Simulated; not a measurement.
# MnS: parallel and opposed starts

Wanted: the moments of MnS and the energy of each order that was tried.

Method: LDA with U = 4 eV on Mn d; plane-wave spin-polarised DFT, collinear, default PAW files, self-consistent single point.

The database entry behind the starting cell differs from later determinations by our own check (an axis about 0.2 % short against later determinations), so it need not match the best structure at ambient conditions.

## (1) The structure

Symmetry: Fm-3m, No. 225, cubic system. Conventional cell: a = 5.209 Å, b = 5.209 Å, c = 5.209 Å, α = 90.00°, β = 90.00°, γ = 90.00°. Nearest to Mn lie 6 S at 2.60 Å. S has 6 Mn at 2.60 Å nearest. Farther neighbours and most contacts between anions are not listed.

## (2) Start 1: ferro +

The first start has every moment pointing the same way.

input.yaml reads:

```yaml
crystal:
  lattice:
    - [0.0, 2.6045, 2.6045]
    - [2.6045, 0.0, 2.6045]
    - [2.6045, 2.6045, 0.0]
  atoms:
    - { symbol: Mn, position: [0.0, 0.0, 0.0], spin: 4.5 }
    - { symbol: S, position: [0.5, 0.5, 0.5] }
magnetization:
  spin_polarized: true
kpoints:
  mp_grid: { grid: [10, 10, 10] }
hamiltonian:
  xc: lda
  hubbard: { sites: [{ species: Mn, l: d, u_eff: 4.0 }] }
scf:
  occupations: { method: fermi_dirac, width: 0.1 }
checkpoint:
  write: ground.run
  compress: false
  write_wavefunctions: false
  write_every: 100000
```

Run with:

```sh
> dft run input.yaml --threads 2 --pin off --max-ram 5120MiB --backend cpu --events-out ev --progress --plain --runs-dir out
```

Numbers of over 12 decimals in the logs are rounded to 6 here.

The log of the run:

```text
Mn: projections on atomic orbitals take those of the free atom [Ne] 3s2 3p6 3d5 4s2, of charge +0.00 (hamiltonian.pseudopotentials.projection_atoms); the dataset's partial waves leave at most 9.0e-7 of an orbital's norm unspanned inside its sphere
S: projections on atomic orbitals take those of the free atom [Ne] 3s2 3p4, of charge +0.00 (hamiltonian.pseudopotentials.projection_atoms); the dataset's partial waves leave at most 1.6e-7 of an orbital's norm unspanned inside its sphere
Engine: dft, aarch64-unknown-linux-gnu
Pseudopotentials: kind: paw
Pseudopotential: Mn, paw, valence charge 15, recommended cutoff 420 eV (normal), Mn.paw
Pseudopotential: S, paw, valence charge 6, recommended cutoff 420 eV (normal), S.paw
Functional definition: SPW92
  exchange = slater_x
  correlation = pw_c
Crystal: 2 atoms, lattice volume = 35.335 Å³
Basis set: ecut = 420 eV, 701 PW (Γ)
Bands: 17, of which v1, the nominal top of the filled ones, is band 11 counted from 1 (10 counted from 0)
Symmetry: 48 space group operations
Space group: Fm-3m (ITA 225), of the structure as read, at distance tolerance 3.3e-5 Å
Magnetic group: BNS 225.116 (UNI 1618), of the structure as read, at distance tolerance 3.3e-5 Å
k-points: 47 of 1000
Non-local potential: Mn, projectors of the file, l = 0: 3, l = 1: 2, l = 2: 3, l = 3: 1
Non-local potential: S, projectors of the file, l = 0: 2, l = 1: 2, l = 2: 2
PAW form: soft (Blöchl's): semilocal exchange-correlation on the pseudo side does not see the compensation charge
PAW frozen core: Mn, regenerated for the run's functional, and the local potential with it (the file was generated under x = pbe(κ = 0.804, μ = 0.219515), c = pbe(β = 0.066725))
PAW frozen core: S, regenerated for the run's functional, and the local potential with it (the file was generated under x = pbe(κ = 0.804, μ = 0.219515), c = pbe(β = 0.066725))
PAW one-centre angular grid: Mn, 590 points (default); XC on 64 Gauss nodes
PAW one-centre angular grid: S, 110 points (default); XC on 64 Gauss nodes
Initial density: superposition of atomic densities (chi_scale 0.1, normalization cell, long waves kept (reshape's long-wave potential 0.00 eV rms))
Starting moments: Σ|m| = 4.5 μB on 1 of 2 sites
Initial wavefunctions: pseudopotential atomic-orbital guess
Functional: x = slater, c = lda
SCF iter   1: F=—  HF=-4710.414129 eV  |F-HF|=—  |Δ(HF+E_count)|=         —  Δρ=5.79e-2 (↑5.79e-2 ↓2.82e-2)  dr2=1.80e0  dr2_m=1.76e-1  M=4.938 μB ∫|m|=4.938 μB  β_m=1.00  ethr=3.10e-3  ⟨swp⟩=4.3  Hψ=7402  notcnv=0
preconditioner: auto → Kerker (q_TF=auto, 2.502 Å⁻¹)  [metal: Δε(μ)=0.059 eV  Ē_g=10.548 eV  σ=0.100 eV  W_gap=0.15  n_scr=14 (ndim 8)  ℏωp=22.5 eV  f_vac=0.000  D(μ)=0.41/eV (n_scr^D=0)]
spin=Collinear: Kerker preconditioning applied to the charge; magnetization (m = ρ↑ − ρ↓) channel mixes plain (no charge-response kernel on spin).
SCF iter   2: F=—  HF=-4710.209134 eV  |F-HF|=—  |Δ(HF+E_count)|=   2.05e-1  Δρ=2.37e-2 (↑2.37e-2 ↓1.11e-2)  dr2=3.65e-1  dr2_m=2.12e-2  M=4.993 μB ∫|m|=4.993 μB  β_m=1.00  ethr=3.10e-3  ⟨swp⟩=2.0  Hψ=3250  notcnv=0  defer=8
preconditioner: auto → none  [insulator: Δε(μ)=0.334 eV  Ē_g=10.653 eV  σ=0.100 eV  W_gap=0.60  n_scr=14 (ndim 8)  ℏωp=22.5 eV  f_vac=0.000  D(μ)=0.06/eV (n_scr^D=0)  ε∞_Penn≈5.5]
SCF iter   3: F=—  HF=-4710.192759 eV  |F-HF|=—  |Δ(HF+E_count)|=   1.64e-2  Δρ=7.11e-3 (↑7.11e-3 ↓4.89e-3)  dr2=3.65e-2  dr2_m=2.03e-3  M=4.997 μB ∫|m|=4.997 μB  β_m=1.00  ethr=1.74e-3  ⟨swp⟩=2.2  Hψ=2590  notcnv=0  defer=7
SCF iter   4: F=—  HF=-4710.237590 eV  |F-HF|=—  |Δ(HF+E_count)|=   4.48e-2  Δρ=3.81e-3 (↑3.81e-3 ↓2.15e-3)  dr2=4.07e-3  dr2_m=4.74e-4  M=4.998 μB ∫|m|=4.998 μB  β_m=1.00  ethr=1.74e-4  ⟨swp⟩=2.2  Hψ=2680  notcnv=0  defer=7
SCF iter   5: F=—  HF=-4710.266544 eV  |F-HF|=—  |Δ(HF+E_count)|=   2.90e-2  Δρ=7.59e-4 (↑4.71e-4 ↓7.59e-4)  dr2=1.15e-4  dr2_m=9.70e-5  M=4.998 μB ∫|m|=4.998 μB  β_m=0.30  ethr=1.94e-5  ⟨swp⟩=2.0  Hψ=3065  notcnv=0  defer=7
Mixer restart at iter 5: flushing history
spin-set hold released at iteration 5 (site moments contracting): the magnetisation degrees of freedom join the quasi-Newton model from the next iteration; the mixer history was flushed
SCF iter   6: F=—  HF=-4710.278218 eV  |F-HF|=—  |Δ(HF+E_count)|=   1.17e-2  Δρ=5.71e-4 (↑3.09e-4 ↓5.71e-4)  dr2=7.15e-5  dr2_m=4.71e-5  M=4.998 μB ∫|m|=4.998 μB  β_m=0.65  ethr=5.47e-7  ⟨swp⟩=2.4  Hψ=1874  notcnv=0  defer=7
SCF iter   7: F=—  HF=-4710.289530 eV  |F-HF|=—  |Δ(HF+E_count)|=   1.13e-2  Δρ=1.67e-4 (↑1.67e-4 ↓3.59e-5)  dr2=1.10e-5  dr2_m=1.97e-6  M=4.999 μB ∫|m|=4.999 μB  β_m=0.56  ethr=3.40e-7  ⟨swp⟩=2.0  Hψ=2595  notcnv=0  defer=7
SCF iter   8: F=—  HF=-4710.289528 eV  |F-HF|=—  |Δ(HF+E_count)|=   1.78e-6  Δρ=9.58e-5 (↑9.58e-5 ↓7.93e-5)  dr2=7.33e-6  dr2_m=3.34e-7  M=4.999 μB ∫|m|=4.999 μB  β_m=0.45  ethr=5.22e-8  ⟨swp⟩=2.0  Hψ=2577  notcnv=0  defer=7
SCF iter   9: F=—  HF=-4710.289526 eV  |F-HF|=—  |Δ(HF+E_count)|=   2.08e-6  Δρ=2.44e-5 (↑2.44e-5 ↓2.17e-5)  dr2=2.28e-8  dr2_m=1.54e-7  M=4.999 μB ∫|m|=4.999 μB  β_m=0.64  ethr=4.76e-10  ⟨swp⟩=1.8  Hψ=4560  notcnv=0
SCF iter  10: F=-4710.289527 eV  HF=-4710.289527 eV  |F-HF|=7.43e-9  |Δ(HF+E_count)|=   1.28e-7  Δρ=7.54e-6 (↑3.56e-6 ↓7.54e-6)  dr2=1.72e-8  dr2_m=8.88e-9  M=4.999 μB ∫|m|=4.999 μB  ethr=1.08e-10  ⟨swp⟩=2.4  Hψ=3061  notcnv=0
SCF 1 converged in 10 iterations: F = -4710.289527 eV  dr2 = 1.72e-8
  greatest PAW one-centre occupation: 1.004 electrons in one spin orbital (limit 2), on the Mn atom at site 0 (counted from 0), in its partial waves of l = 1
SCF converged after 10 iterations
Magnetization: 4.9987 μB (12.9994 up, 8.0006 down)
Absolute magnetization: 4.9987 μB (∫|ρ↑−ρ↓|, with the PAW one-centre terms)
Spin contamination: 0.0088 ħ² per cell (⟨S²⟩ above its minimum at these occupations)
Per-site moments (μB) at R_I (Å): [(4.465555, 1.074356), (0.135174, 1.074356)]
Free energy (F): -4710.289527 eV
Harris-Foulkes:  -4710.289527 eV  (|F-HF|=7.43e-9)
Internal energy: -4710.288738 eV  (E = F + TS)
E sigma→0 (E₀):  -4710.289132 eV
Entropy (-TS):   -0.000789 eV (-0.394 meV/atom)
Fermi energy:    10.324951 eV
--- Per-component energies (eV) ---
  E_band       = -312.390407
  E_kinetic    = 405.470240
  E_local      = -2456.323878  (includes V_loc(G=0)·N_el)
  E_nonlocal   = 286.335952
  E_hartree    = 1001.935123
  E_xc         = -206.165554
  E_vxc        = -229.152820  (∫ρ·V_xc dr)
  E_hubbard    = 0.596738  (on-site DFT+U / exact-exchange correction)
  E_vhub       = -9.356603  (the Hubbard potential's part of the band-sum identity)
  E_paw        = -1817.560324  (= ΣΔE_a)
  E_vpaw       = -313.234973  (= ΣTr[D̂ρ^β])
  E_aug_tail   = -0.000009  (compensation charges beyond the density's cutoff)
  E_ewald      = -1925.114175
  E_core_change = 0.537151  (= ΣΔE_core)
  E_smearing   = -0.000789  (= −TS)
  E_closure    = -0.000000  (closes the sum)
  Σ components = -4710.289527   (vs F -4710.289527, Δ=0.00e0)
Occupation matrices written to <dir>
```

Elapsed: 1.9 s, on 2 threads of Arm Neoverse V2, shared host; peak memory 0.32 GiB.

Site moment by atom:

| atom | site moment (μB) |
| --- | --- |
| Mn1 | 4.47 |
| S2 | 0.14 |

The run ends ferromagnetic, with moments up to 4.47 μB.

## (3) Start 2: antiferro q=(0,0,1/2) +−

Wavevectors q are in fractions of the reciprocal vectors of the first cell as typed.

Opposed moments come next; the k mesh has the same density, so that energies compare.

The shells start from the occupation matrices of the lowest run so far, in the hope that the orders share one orbital state.

This order needs a doubled cell of 4 atoms.

input.yaml reads:

```yaml
crystal:
  lattice:
    - [0.0, 2.6045, 2.6045]
    - [2.6045, 0.0, 2.6045]
    - [5.209, 5.209, 0.0]
  atoms:
    - { symbol: Mn, position: [0.0, 0.0, 0.0], spin: 4.5 }
    - { symbol: Mn, position: [0.0, 0.0, 0.5], spin: -4.5 }
    - { symbol: S, position: [0.5, 0.5, 0.25] }
    - { symbol: S, position: [0.5, 0.5, 0.75] }
magnetization:
  spin_polarized: true
kpoints:
  mp_grid: { grid: [10, 10, 5] }
hamiltonian:
  xc: lda
  hubbard:
    occupation_matrices:
      a0_more:
        matrix:
          - [0.9911, 0.0, 0.0, 0.0, 0.0]
          - [0.0, 0.9976, 0.0, 0.0, 0.0]
          - [0.0, 0.0, 0.9976, 0.0, 0.0]
          - [0.0, 0.0, 0.0, 0.9911, 0.0]
          - [0.0, 0.0, 0.0, 0.0, 0.9976]
      a0_less:
        matrix:
          - [0.1099, 0.0, 0.0, 0.0, 0.0]
          - [0.0, 0.0267, 0.0, 0.0, 0.0]
          - [0.0, 0.0, 0.0267, 0.0, 0.0]
          - [0.0, 0.0, 0.0, 0.1099, 0.0]
          - [0.0, 0.0, 0.0, 0.0, 0.0267]
    sites:
      - { site: 0, l: d, u_eff: 4.0, starting_ns: [{ spin: up, occupation_matrix: a0_more }, { spin: down, occupation_matrix: a0_less }] }
      - { site: 1, l: d, u_eff: 4.0, starting_ns: [{ spin: up, occupation_matrix: a0_less }, { spin: down, occupation_matrix: a0_more }] }
scf:
  occupations: { method: fermi_dirac, width: 0.1 }
  lower_state_search: "off"
checkpoint:
  write: ground.run
  compress: false
  write_wavefunctions: false
  write_every: 100000
```

The log of the run:

```text
[...]
Crystal: 4 atoms, lattice volume = 70.670 Å³
Basis set: ecut = 420 eV, 1401 PW (Γ)
Bands: 31, of which v1, the nominal top of the filled ones, is band 21 counted from 1 (20 counted from 0)
Symmetry: 12 space group operations
[...]
k-points: 58 of 500
[...]
Starting moments: Σ|m| = 9 μB on 2 of 4 sites
Starting magnetic order: antiferromagnet; a translation exchanges its spin sublattices: spin-degenerate at every k-point
[...]
SCF iter   1: F=—  HF=-9421.224633 eV  |F-HF|=—  |Δ(HF+E_count)|=         —  Δρ=4.68e-2 (↑4.68e-2 ↓4.68e-2)  dr2=4.52e0  dr2_m=2.22e-1  M=0.000 μB ∫|m|=8.972 μB  β_m=1.00  ethr=3.10e-3  ⟨swp⟩=4.2  Hψ=6685  notcnv=0  defer=1
[...]
spin=Collinear: Resta preconditioning applied to the charge; magnetization (m = ρ↑ − ρ↓) channel mixes plain (no charge-response kernel on spin).
SCF iter   2: F=—  HF=-9420.614312 eV  |F-HF|=—  |Δ(HF+E_count)|=   6.10e-1  Δρ=1.79e-2 (↑1.79e-2 ↓1.79e-2)  dr2=5.65e-1  dr2_m=7.12e-2  M=0.000 μB ∫|m|=9.242 μB  β_m=1.00  ethr=3.10e-3  ⟨swp⟩=2.7  Hψ=3541  notcnv=0  defer=52
[...]
SCF iter  11: F=-9420.702738 eV  HF=-9420.702738 eV  |F-HF|=1.03e-8  |Δ(HF+E_count)|=   6.67e-8  Δρ=3.98e-6 (↑3.98e-6 ↓3.98e-6)  dr2=2.61e-8  dr2_m=7.24e-10  M=0.000 μB ∫|m|=9.352 μB  ethr=2.38e-10  ⟨swp⟩=2.8  Hψ=3468  notcnv=0
SCF 1 converged in 11 iterations: F = -9420.702738 eV  dr2 = 2.61e-8
[...]
SCF converged after 11 iterations
Magnetization: 0.0000 μB (21.0000 up, 21.0000 down)
Absolute magnetization: 9.3548 μB (∫|ρ↑−ρ↓|, with the PAW one-centre terms)
[...]
Per-site moments (μB) at R_I (Å): [(4.375853, 1.074356), (-4.375853, 1.074356), (2.0302070702085285e-16, 1.074356), (-2.109765890524423e-16, 1.074356)]
Free energy (F): -9420.702738 eV
[...]
Internal energy: -9420.702734 eV  (E = F + TS)
E sigma→0 (E₀):  -9420.702736 eV
Entropy (-TS):   -0.000003 eV (-0.001 meV/atom)
Fermi energy:    10.285040 eV
[...]
--- Specified on-site occupations, and those of the state reported ---
  electrons in the specified blocks: 10.5498 specified, 10.6227 found
  site 1 (l=d) ↑: largest change of an orbital's occupation 0.0199; electrons 0.2999 specified, 0.3438 found; spectral distance 0.0281
  site 0 (l=d) ↓: largest change of an orbital's occupation 0.0199; electrons 0.2999 specified, 0.3438 found; spectral distance 0.0281
[...]
Occupation matrices written to <dir>
```

Wall time 4.2 s (2 threads); peak memory 0.47 GiB.

Site moment by atom:

| atom | site moment (μB) |
| --- | --- |
| Mn1 | 4.38 |
| Mn2 | -4.38 |
| S3 | 0.00 |
| S4 | 0.00 |

The run ends antiferromagnetic, with moments up to 4.38 μB, 30.9 meV an atom below the first run in free energy.

## (4) Run 3 (antiferro q=(0,1/2,1/2) +−)

The density is converged from the given moments; the state reached depends on that start.

The shells start from the occupation matrices of the lowest run so far, in the hope that the orders share one orbital state.

The cell is doubled to 4 atoms to hold this order.

This run holds the same structure in another cell (b 3.683 → 7.367 Å, c 7.367 → 6.380 Å, α 60.0 → 30.0°, β 60.0 → 54.7°).

input.yaml reads:

```yaml
crystal:
  lattice:
    - [0.0, 2.6045, 2.6045]
    - [5.209, 0.0, 5.209]
    - [5.209, 2.6045, 2.6045]
  atoms:
    - { symbol: Mn, position: [0.0, 0.0, 0.0], spin: 4.5 }
    - { symbol: Mn, position: [0.0, 0.5, 0.0], spin: -4.5 }
    - { symbol: S, position: [0.5, 0.0, 0.5] }
    - { symbol: S, position: [0.5, 0.5, 0.5] }
magnetization:
  spin_polarized: true
kpoints:
  mp_grid: { grid: [10, 5, 10] }
hamiltonian:
  xc: lda
  hubbard:
    occupation_matrices:
      a0_more:
        matrix:
          - [0.9889, 0.0002, 0.0002, 0.0, -0.0004]
          - [0.0002, 0.9966, 0.0, 0.0004, 0.0]
          - [0.0002, 0.0, 0.9966, -0.0004, 0.0]
          - [0.0, 0.0004, -0.0004, 0.9889, 0.0]
          - [-0.0004, 0.0, 0.0, 0.0, 0.9966]
      a0_less:
        matrix:
          - [0.1297, -0.0006, -0.0006, 0.0, 0.0011]
          - [-0.0006, 0.0282, 0.0, -0.001, 0.0]
          - [-0.0006, 0.0, 0.0282, 0.001, 0.0]
          - [0.0, -0.001, 0.001, 0.1297, 0.0]
          - [0.0011, 0.0, 0.0, 0.0, 0.0282]
    sites:
      - { site: 0, l: d, u_eff: 4.0, starting_ns: [{ spin: up, occupation_matrix: a0_more }, { spin: down, occupation_matrix: a0_less }] }
      - { site: 1, l: d, u_eff: 4.0, starting_ns: [{ spin: up, occupation_matrix: a0_less }, { spin: down, occupation_matrix: a0_more }] }
scf:
  occupations: { method: fermi_dirac, width: 0.1 }
  lower_state_search: "off"
checkpoint:
  write: ground.run
  compress: false
  write_wavefunctions: false
  write_every: 100000
```

The log of the run:

```text
[...]
Free energy (F): -9420.608390 eV
[...]
Internal energy: -9420.607969 eV  (E = F + TS)
E sigma→0 (E₀):  -9420.608180 eV
Entropy (-TS):   -0.000421 eV (-0.105 meV/atom)
Fermi energy:    10.400515 eV
[...]
--- Specified on-site occupations, and those of the state reported ---
  electrons in the specified blocks: 10.6232 specified, 10.5618 found
[...]
Occupation matrices written to <dir>
[key lines of the parts left out:]
SCF converged after 11 iterations
Magnetization: 0.0000 μB (21.0000 up, 21.0000 down)
```

Elapsed: 15 s, on 2 threads; peak memory 1 GiB.

Site moment by atom:

| atom | site moment (μB) |
| --- | --- |
| Mn1 | 4.44 |
| Mn2 | -4.44 |
| S3 | -0.04 |
| S4 | 0.04 |

The run ends antiferromagnetic, with moments up to 4.44 μB, 7.33 meV an atom below the first run in free energy.

## (5) Order 4, typed as ferro +

A self-consistent run from these starting moments shows which magnetic state they lead to.

An open shell under U can end in several orbital states, so this order is run again from the occupation matrices of the lowest run so far.

Changes to input.yaml since step 4:

```diff
@@ -3,8 +3,6 @@
     - [0.0, 2.6045, 2.6045]
-    - [5.209, 0.0, 5.209]
-    - [5.209, 2.6045, 2.6045]
+    - [2.6045, 0.0, 2.6045]
+    - [2.6045, 2.6045, 0.0]
   atoms:
     - { symbol: Mn, position: [0.0, 0.0, 0.0], spin: 4.5 }
-    - { symbol: Mn, position: [0.0, 0.5, 0.0], spin: -4.5 }
-    - { symbol: S, position: [0.5, 0.0, 0.5] }
     - { symbol: S, position: [0.5, 0.5, 0.5] }
@@ -13,3 +11,3 @@
 kpoints:
-  mp_grid: { grid: [10, 5, 10] }
+  mp_grid: { grid: [10, 10, 10] }
 hamiltonian:
@@ -34,3 +32,2 @@
       - { site: 0, l: d, u_eff: 4.0, starting_ns: [{ spin: up, occupation_matrix: a0_more }, { spin: down, occupation_matrix: a0_less }] }
-      - { site: 1, l: d, u_eff: 4.0, starting_ns: [{ spin: up, occupation_matrix: a0_less }, { spin: down, occupation_matrix: a0_more }] }
 scf:
```

The log of the run:

```text
[...]
Crystal: 2 atoms, lattice volume = 35.335 Å³
Basis set: ecut = 420 eV, 701 PW (Γ)
Bands: 17, of which v1, the nominal top of the filled ones, is band 11 counted from 1 (10 counted from 0)
Symmetry: 4 space group operations
k-points: 282 of 1000
[...]
Starting moments: Σ|m| = 4.5 μB on 1 of 2 sites
[...]
Free energy (F): -4710.289527 eV
[...]
Internal energy: -4710.288738 eV  (E = F + TS)
E sigma→0 (E₀):  -4710.289132 eV
Entropy (-TS):   -0.000788 eV (-0.394 meV/atom)
Fermi energy:    10.325001 eV
[...]
--- Specified on-site occupations, and those of the state reported ---
  electrons in the specified blocks: 5.3116 specified, 5.2750 found
[...]
Occupation matrices written to <dir>
[key lines of the parts left out:]
SCF converged after 10 iterations
Magnetization: 4.9987 μB (12.9994 up, 8.0006 down)
```

Run time: 8.9 s. Hardware: 2 threads; peak memory 0.54 GiB; 17 s of CPU time.

The run ends ferromagnetic, with moments up to 4.47 μB.

It ends on the same state as the earlier run of this order.

## (6) Ranking

Lowest of the starts tried; no proof of the ground state. Ranking, by row:

| typed order | final state | order kept | energy over the lowest (meV an atom) | energy (meV a magnetic atom) | largest moment (μB) | net moment (μB a cell) | atoms |
| --- | --- | --- | --- | --- | --- | --- | --- |
| antiferro q=(0,0,1/2) +- | antiferromagnetic | yes | 0 | 0 | 4.376 | 0 | 4 |
| antiferro q=(0,1/2,1/2) +- | antiferromagnetic | yes | 23.59 | 47.17 | 4.441 | 0 | 4 |
| ferro + | ferromagnetic | yes | 30.92 | 61.84 | 4.466 | 4.999 | 2 |

## (7) Check by the couplings

Couplings from a run on the lowest state (constrained moments), the nearest shells, then any above a tenth of the largest J:

| pair | distance (Å) | mean J (meV) | range within the shell (meV) |
| --- | --- | --- | --- |
| Mn–Mn | 3.68 | -0.385 | 0.12 |
| Mn–Mn | 5.21 | -3.27 | 0 |
| Mn–Mn | 6.38 | -0.108 | 0.022 |
| Mn–Mn | 7.37 | -0.271 | 0.017 |
| Mn–Mn | 8.24 | -0.0985 | 0 |
| Mn–Mn | 9.02 | -0.0242 | 0 |
| Mn–Mn | 9.75 | 6.5e-4 | 0 |
| Mn–Mn | 10.42 | 0.0336 | 0 |

With E = −Σ J e·e over ordered pairs, summed pair by pair out to 11.05 Å, the orders cost (meV a magnetic atom):

| typed order | self-consistent | from the couplings |
| --- | --- | --- |
| antiferro q=(0,0,1/2) +- | 0.0 | 0.0 |
| antiferro q=(0,1/2,1/2) +- | 47.2 | 36.0 |
| ferro + | 61.8 | 49.0 |

## (8) What came out

```yaml
lowest_state_found: antiferromagnetic (typed antiferro q=(0,0,1/2) +−)
largest_site_moment_in_that_state: 4.38 μB
net_moment_a_cell_in_that_state: 0 μB
next_state: antiferromagnetic, 47.2 meV a magnetic atom higher
```

What this shows: Of the runs that finished, the antiferromagnetic state from the start «antiferro q=(0,0,1/2) +−» lies lowest, with moments up to 4.38 μB, 47 meV a magnetic atom below the next, another antiferromagnetic state. The moments on Mn change by no more than 3 % between the orders, so they keep their size. A coupling run on the lowest state with moments reads a negative rotation (-1.00 meV a cell at q = (0.00, -0.50, 0.00) of its cell, a point of a coarse mesh), so another order, collinear or not, may lie lower; for orders in the ranking the self-consistent energies outweigh this reading. The couplings rank the orders as the self-consistent runs do; the largest miss is 12.9 meV, on an order at 61.8 meV.

To bear in mind: Only 3 distinct end states were reached, which is no proof of the ground state: further patterns and wavevectors are not in the ranking. The cell is a database entry; whether it is the phase that this substance takes at low temperature was not checked, so the results belong to this structure alone. The program's own search for lower states was off in the run that this rests on.

[Logs and program files are shortened in this print: banners, set-up blocks, solver, clock and traceback lines can be left out without a mark of their own.]

[Logs are printed without paths, hosts, clocks, repeated set-up lines and the standing remarks that a program may print on its own settings, such as how far it seeks lower states.]

[Hosts, paths, dates, database ids (printed as entryN), source tags and the programs' standing remarks are cut or masked in the printed files.]

[Where a cell is said to come from a database of computed structures, the database is the Materials Project.]
